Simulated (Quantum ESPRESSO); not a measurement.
# Cr2HgS4: which magnetic order is lowest, part 2 of 3

Aim: find out which collinear order of Cr2HgS4 costs least.

Quantum ESPRESSO 7.5; PBE with U = 3.5 eV on Cr d (ortho-atomic projectors); plane waves with GBRV 1.5 PBE potentials, no spin-orbit coupling.

So far, absolute magnetization (μB): step 2 (run 1 (ferro ++++)) 15.1.

**3. Run 2 (antiferro ++−−)**

Contents of pw.in:

```
&CONTROL
  calculation = 'scf'
  prefix = 'pwscf'
  outdir = './tmp'
  pseudo_dir = './pseudo'
  disk_io = 'nowf'
  tprnfor = .true.
  tstress = .true.
/
&SYSTEM
  ibrav = 0
  celldm(1) = 8
  nat = 14
  ntyp = 4
  ecutwfc = 40
  ecutrho = 280
  nbnd = 82
  occupations = 'smearing'
  smearing = 'fd'
  degauss = 0.00734986
  nspin = 2
  starting_magnetization(1) = 0.2143
  starting_magnetization(2) = -0.2143
  starting_magnetization(3) = 0
  starting_magnetization(4) = 0
/
&ELECTRONS
  conv_thr = 2.8d-08
  electron_maxstep = 150
  mixing_beta = 0.3
/
ATOMIC_SPECIES
Cr1    51.9961 cr_pbe_v1.5.uspp.F.UPF
Cr2    51.9961 cr_pbe_v1.5.uspp.F.UPF
Hg    200.5920 hg_pbe_v1.uspp.F.UPF
S      32.0600 s_pbe_v1.4.uspp.F.UPF
CELL_PARAMETERS alat
   0.0000000000000    1.2165691978712    1.2165691978712
   1.2165691978712    0.0000000000000    1.2165691978712
   1.2165691978712    1.2165691978712    0.0000000000000
ATOMIC_POSITIONS crystal
Cr1     0.1250000000    0.1250000000    0.1250000000
Cr1     0.6250000000    0.1250000000    0.1250000000
Cr2     0.1250000000    0.1250000000    0.6250000000
Cr2     0.1250000000    0.6250000000    0.1250000000
Hg      0.5000000000    0.5000000000    0.5000000000
Hg      0.7500000000    0.7500000000    0.7500000000
S       0.8909255100    0.3272234700    0.8909255100
S       0.3590744900    0.3590744900    0.9227765300
S       0.3590744900    0.3590744900    0.3590744900
S       0.9227765300    0.3590744900    0.3590744900
S       0.8909255100    0.8909255100    0.8909255100
S       0.3272234700    0.8909255100    0.8909255100
S       0.3590744900    0.9227765300    0.3590744900
S       0.8909255100    0.8909255100    0.3272234700
K_POINTS automatic
6 6 6 0 0 0
HUBBARD {ortho-atomic}
U Cr1-3d 3.5000
U Cr2-3d 3.5000
```

Launch:

```bash
OMP_NUM_THREADS=1 mpirun -n 4 pw.x -nk 4 -in pw.in > pw.out
```

The program printed:

```text
[banner, memory and clock lines left out]
Program PWSCF v.7.5 starts

     Message from routine setup:
     using ibrav=0 with symmetry is DISCOURAGED, use correct ibrav instead

     bravais-lattice index     =            0
     lattice parameter (alat)  =       8.0000  a.u.
     unit-cell volume          =    1843.7855 (a.u.)^3
     number of atoms/cell      =           14
     number of atomic types    =            4
     number of electrons       =       128.00
     number of Kohn-Sham states=           82
     kinetic-energy cutoff     =      40.0000  Ry
     charge density cutoff     =     280.0000  Ry
     scf convergence threshold =      2.8E-08
     mixing beta               =       0.3000
     number of iterations used =            8  plain     mixing
     Exchange-correlation=  SLA  PW   PBX  PBC
                           (   1   4   3   4   0   0   0)
     Hubbard projectors: ortho-atomic
     Hubbard parameters of DFT+U (Dudarev formulation) in eV:
     U(Cr1-3d) =  3.5000
     U(Cr2-3d) =  3.5000

     Internal variables: lda_plus_u =T, lda_plus_u_kind = 0

     Internal variables: orbital_resolved =F, hub_pot_fix =F, apply_U = F

     celldm(1)=   8.000000  celldm(2)=   0.000000  celldm(3)=   0.000000
     celldm(4)=   0.000000  celldm(5)=   0.000000  celldm(6)=   0.000000

     crystal axes: (cart. coord. in units of alat)
               a(1) = (   0.000000   1.216569   1.216569 )
               a(2) = (   1.216569   0.000000   1.216569 )
               a(3) = (   1.216569   1.216569   0.000000 )

     reciprocal axes: (cart. coord. in units 2 pi/alat)
               b(1) = ( -0.410992  0.410992  0.410992 )
               b(2) = (  0.410992 -0.410992  0.410992 )
               b(3) = (  0.410992  0.410992 -0.410992 )

     PseudoPot. # 1 for Cr read from file:
     cr_pbe_v1.5.uspp.F.UPF
     Pseudo is Ultrasoft + core correction, Zval = 14.0

     PseudoPot. # 2 for Cr read from file:
     cr_pbe_v1.5.uspp.F.UPF
     Pseudo is Ultrasoft + core correction, Zval = 14.0

     PseudoPot. # 3 for Hg read from file:
     hg_pbe_v1.uspp.F.UPF
     Pseudo is Ultrasoft + core correction, Zval = 12.0

     PseudoPot. # 4 for S  read from file:
     s_pbe_v1.4.uspp.F.UPF
     Pseudo is Ultrasoft + core correction, Zval =  6.0

     atomic species   valence    mass     pseudopotential
     Cr1              14.00    51.99610     Cr( 1.00)
     Cr2              14.00    51.99610     Cr( 1.00)
     Hg               12.00   200.59200     Hg( 1.00)
     S                 6.00    32.06000     S ( 1.00)

     Starting magnetic structure
     atomic species   magnetization
     Cr1             0.214
     Cr2            -0.214
     Hg              0.000
     S               0.000

      8 Sym. Ops., with inversion, found ( 4 have fractional translation)

   Cartesian axes

     site n.     atom                  positions (alat units)
         1        Cr1    tau(   1) = (   0.3041423   0.3041423   0.3041423  )
         2        Cr1    tau(   2) = (   0.3041423   0.9124269   0.9124269  )
         3        Cr2    tau(   3) = (   0.9124269   0.9124269   0.3041423  )
         4        Cr2    tau(   4) = (   0.9124269   0.3041423   0.9124269  )
         5        Hg     tau(   5) = (   1.2165692   1.2165692   1.2165692  )
         6        Hg     tau(   6) = (   1.8248538   1.8248538   1.8248538  )
         7        S      tau(   7) = (   1.4819625   2.1677451   1.4819625  )
         8        S      tau(   8) = (   1.5594605   1.5594605   0.8736779  )
         9        S      tau(   9) = (   0.8736779   0.8736779   0.8736779  )
        10        S      tau(  10) = (   0.8736779   1.5594605   1.5594605  )
        11        S      tau(  11) = (   2.1677451   2.1677451   2.1677451  )
        12        S      tau(  12) = (   2.1677451   1.4819625   1.4819625  )
        13        S      tau(  13) = (   1.5594605   0.8736779   1.5594605  )
        14        S      tau(  14) = (   1.4819625   1.4819625   2.1677451  )

     number of k points=    46  Fermi-Dirac smearing, width (Ry)=  0.0073
                       cart. coord. in units 2pi/alat
        k(    1) = (   0.0000000   0.0000000   0.0000000), wk =   0.0046296
        k(    2) = (   0.0684986   0.0684986  -0.0684986), wk =   0.0185185
        k(    3) = (   0.1369973   0.1369973  -0.1369973), wk =   0.0185185
        k(    4) = (  -0.2054959  -0.2054959   0.2054959), wk =   0.0092593
        k(    5) = (   0.1369973   0.0000000  -0.0000000), wk =   0.0092593
        [... 41 further k-points ...]

     Dense  grid:   145631 G-vectors     FFT dimensions: (  80,  80,  80)

     Smooth grid:    62847 G-vectors     FFT dimensions: (  60,  60,  60)

     Check: negative core charge=   -0.000003
     Generating pointlists ...
     new r_m :   0.2360 (alat units)  1.8881 (a.u.) for type    1
     new r_m :   0.2360 (alat units)  1.8881 (a.u.) for type    2
     new r_m :   0.2450 (alat units)  1.9599 (a.u.) for type    3
     new r_m :   0.2360 (alat units)  1.8881 (a.u.) for type    4

     Initial potential from superposition of free atoms

     starting charge     123.9995, renormalised to     128.0000

     negative rho (up, down):  2.379E-03 2.379E-03

     STARTING HUBBARD OCCUPATIONS:

[...]
------------------------ ATOM    2 ------------------------
     Tr[ns(  2)] (up, down, total) =   4.27604  0.53806  4.81410
     Atomic magnetic moment for atom   2 =   3.73799
     [... lines left out ...]
     ------------------------ ATOM    3 ------------------------
     Tr[ns(  3)] (up, down, total) =   0.53808  4.27634  4.81443
     Atomic magnetic moment for atom   3 =  -3.73826
     [... lines left out ...]
     ------------------------ ATOM    4 ------------------------
     Tr[ns(  4)] (up, down, total) =   0.53808  4.27634  4.81443
     Atomic magnetic moment for atom   4 =  -3.73826
     [... lines left out ...]
     Number of occupied Hubbard levels =   19.2570

     negative rho (up, down):  2.160E-03 2.159E-03

     total energy              =   -1106.80960711 Ry
     estimated scf accuracy    <       9.90349847 Ry

     total magnetization       =    -0.00 Bohr mag/cell
     absolute magnetization    =    15.74 Bohr mag/cell

     iteration #  2     ecut=    40.00 Ry     beta= 0.30
     Davidson diagonalization with overlap
     ethr =  7.74E-03,  avg # of iterations =  2.8

     negative rho (up, down):  2.316E-03 2.316E-03

     total energy              =   -1109.79662226 Ry
     estimated scf accuracy    <       4.61185001 Ry

     total magnetization       =    -0.00 Bohr mag/cell
     absolute magnetization    =    12.87 Bohr mag/cell

     [... further iterations left out ...]

     iteration # 16     ecut=    40.00 Ry     beta= 0.30
     Davidson diagonalization with overlap
     ethr =  6.59E-10,  avg # of iterations =  4.0

     negative rho (up, down):  9.551E-03 9.550E-03

     total energy              =   -1110.34598172 Ry
     estimated scf accuracy    <       0.00000259 Ry

     total magnetization       =    -0.00 Bohr mag/cell
     absolute magnetization    =    14.33 Bohr mag/cell

     iteration # 17     ecut=    40.00 Ry     beta= 0.30
     Davidson diagonalization with overlap
     ethr =  6.59E-10,  avg # of iterations =  3.0

     negative rho (up, down):  9.553E-03 9.553E-03

     Magnetic moment per site  (integrated on atomic sphere of radius R)
     atom   1 (R=0.236)  charge= 11.8786  magn=  2.9147
     atom   2 (R=0.236)  charge= 11.8786  magn=  2.9147
     atom   3 (R=0.236)  charge= 11.8786  magn= -2.9147
     atom   4 (R=0.236)  charge= 11.8786  magn= -2.9147
     atom   5 (R=0.245)  charge=  9.1482  magn=  0.0000
     atom   6 (R=0.245)  charge=  9.1482  magn=  0.0000
     atom   7 (R=0.236)  charge=  4.1931  magn= -0.0448
     atom   8 (R=0.236)  charge=  4.1931  magn= -0.0448
     atom   9 (R=0.236)  charge=  4.1931  magn=  0.0448
     atom  10 (R=0.236)  charge=  4.1931  magn=  0.0448
     atom  11 (R=0.236)  charge=  4.1931  magn=  0.0448
     atom  12 (R=0.236)  charge=  4.1931  magn=  0.0448
     atom  13 (R=0.236)  charge=  4.1931  magn= -0.0448
     atom  14 (R=0.236)  charge=  4.1931  magn= -0.0448

     End of self-consistent calculation

     =================== HUBBARD OCCUPATIONS ===================
     ------------------------ ATOM    1 ------------------------
     Tr[ns(  1)] (up, down, total) =   3.82569  0.52913  4.35482
     Atomic magnetic moment for atom   1 =   3.29655
     [... lines left out ...]
     ------------------------ ATOM    2 ------------------------
     Tr[ns(  2)] (up, down, total) =   3.82569  0.52913  4.35482
     Atomic magnetic moment for atom   2 =   3.29655
     [... lines left out ...]
     ------------------------ ATOM    3 ------------------------
     Tr[ns(  3)] (up, down, total) =   0.52912  3.82570  4.35482
     Atomic magnetic moment for atom   3 =  -3.29659
     [... lines left out ...]
     ------------------------ ATOM    4 ------------------------
     Tr[ns(  4)] (up, down, total) =   0.52912  3.82570  4.35482
     Atomic magnetic moment for atom   4 =  -3.29659
     [... lines left out ...]
     Number of occupied Hubbard levels =   17.4193

     [... lines left out ...]
     the Fermi energy is     8.5926 ev

!    total energy              =   -1110.34598236 Ry
     estimated scf accuracy    <       0.00000002 Ry
     smearing contrib. (-TS)   =      -0.00013472 Ry
     internal energy E=F+TS    =   -1110.34584764 Ry

     The total energy is F=E-TS. E is the sum of the following terms:
     one-electron contribution =    -539.79013865 Ry
     hartree contribution      =     330.06839628 Ry
     xc contribution           =    -236.22094218 Ry
     ewald contribution        =    -664.91330138 Ry
     Hubbard energy            =       0.51013829 Ry

     total magnetization       =    -0.00 Bohr mag/cell
     absolute magnetization    =    14.33 Bohr mag/cell

     convergence has been achieved in  17 iterations

     negative rho (up, down):  9.553E-03 9.553E-03

     Forces acting on atoms (cartesian axes, Ry/au):

     atom    1 type  1   force =     0.00000000    0.00000000    0.00000000
     atom    2 type  1   force =    -0.00000000   -0.00000000    0.00000000
     atom    3 type  2   force =     0.00000000    0.00000000    0.00000000
     atom    4 type  2   force =     0.00000000    0.00000000    0.00000000
     atom    5 type  3   force =     0.00000580   -0.00000000    0.00000000
     atom    6 type  3   force =    -0.00000580   -0.00000000    0.00000000
     atom    7 type  4   force =     0.00556025   -0.00426160    0.00426160
     atom    8 type  4   force =    -0.00556025   -0.00426160    0.00426160
     atom    9 type  4   force =     0.00555678    0.00426514    0.00426514
     atom   10 type  4   force =     0.00555678   -0.00426514   -0.00426514
     atom   11 type  4   force =    -0.00555678   -0.00426514   -0.00426514
     atom   12 type  4   force =    -0.00555678    0.00426514    0.00426514
     atom   13 type  4   force =    -0.00556025    0.00426160   -0.00426160
     atom   14 type  4   force =     0.00556025    0.00426160   -0.00426160

     Total force =     0.023195     Total SCF correction =     0.000281

     Computing stress (Cartesian axis) and pressure

     negative rho (up, down):  9.553E-03 9.553E-03
          total   stress  (Ry/bohr**3)                   (kbar)     P=       35.59
   0.00025434  -0.00000000   0.00000000           37.41       -0.00        0.00
   0.00000000   0.00023576  -0.00000001            0.00       34.68       -0.00
   0.00000000  -0.00000001   0.00023576            0.00       -0.00       34.68
```

The job ended after 24 min (4 MPI ranks of Intel Xeon at 2.70GHz, shared host; peak memory 2.4 GiB).

Spin moment in the atom's sphere by atom:

```
atom  spin moment in the atom's sphere (μB)
 Cr1                                   2.91
 Cr2                                   2.91
 Cr3                                  -2.91
 Cr4                                  -2.91
 Hg5                                   0.00
 Hg6                                   0.00
  S7                                  -0.04
  S8                                  -0.04
  S9                                   0.04
 S10                                   0.04
 S11                                   0.04
 S12                                   0.04
 S13                                  -0.04
 S14                                  -0.04
```

Read from the output:

- smearing term TS: 0.001833 eV
- pressure: 3.559 GPa
- magnetization: 0 μB
- absolute magnetization: 14.33 μB
- final state: antiferromagnetic

Spin density in the ac plane at fractional y = 0.327, with atoms of S within 0.2 Å of it.

Ten even steps from '_' (-0.076 e/Å³) to '@' (0.075 e/Å³), each cell a mean:
```
++**##**==::::==::::==**##**==::--==::--
--++**++==::::==--..--++**++==::..==--..
::==++++====--==**==--==++++==--::====--
======++++====++****======++======++%%##
**============++++++++============++##%%
++============++++++++++++==========++++
----========++++++++++++++++++========--
....::======++++++========++++++====--::
____..--==++++++++==========++++++====--
::....--==++++++++++========++++++++++==
++--::--++######**++++====++++++**####**
##++====**%%##****++++++++++++++******##
%%##++++++####++====++++++++++++++==++++
==**++++++****--::..====++++++++==--..::
::==++====++++==....--==++++++++====::..
====++================++++++++++++++++==
****++++======++++******++++++++++++****
%%%%**++++====++++##%%%%##**++++++++**##
@@@@%%**++======++**%%@@%%**++====++++##
##@@%%**==--------++##%%%%**++========++
```
Columns run along a (7.3 Å), rows up along c (7.3 Å). Atoms in or near the plane, at fractional coordinates: S at (0.89, 0.89), S at (0.36, 0.92), S at (0.36, 0.36), S at (0.92, 0.36).

Valence density in the ac plane at fractional y = 0.327, with atoms of S within 0.2 Å of it. It is the smooth field of the valence electrons, not physical close to the nuclei.

Ten even steps from '0' (0.0 e/Å³) to '9' (1.1 e/Å³), each cell a mean:
```
21014975883101389796
51002696695100279779
72000278895200138777
73000025774100014899
62000001332100001378
32000000121100000123
11000000122100000001
11000000123320000000
11111211124531111211
11123554223432124553
41125998632222237998
83114976862111137868
95212786684100015865
96211378795100002797
95210137995200000269
53210012453100000024
22111111122100000001
11112222111100000000
11123565311111223211
11125999841111367752
```
Columns run along a (7.3 Å), rows up along c (7.3 Å). Atoms in or near the plane, at fractional coordinates: S at (0.89, 0.89), S at (0.36, 0.92), S at (0.36, 0.36), S at (0.92, 0.36).

[end of part 2 of 3]

[Logs and program files are shortened in this print: banners, set-up blocks, solver, clock and traceback lines can be left out without a mark of their own.]

[Logs are printed without paths, hosts, clocks, repeated set-up lines and the standing remarks that a program may print on its own settings, such as how far it seeks lower states.]

[Hosts, paths, dates, database ids (printed as entryN), source tags and the programs' standing remarks are cut or masked in the printed files.]

[Where a cell is said to come from a database of computed structures, the database is the Materials Project.]
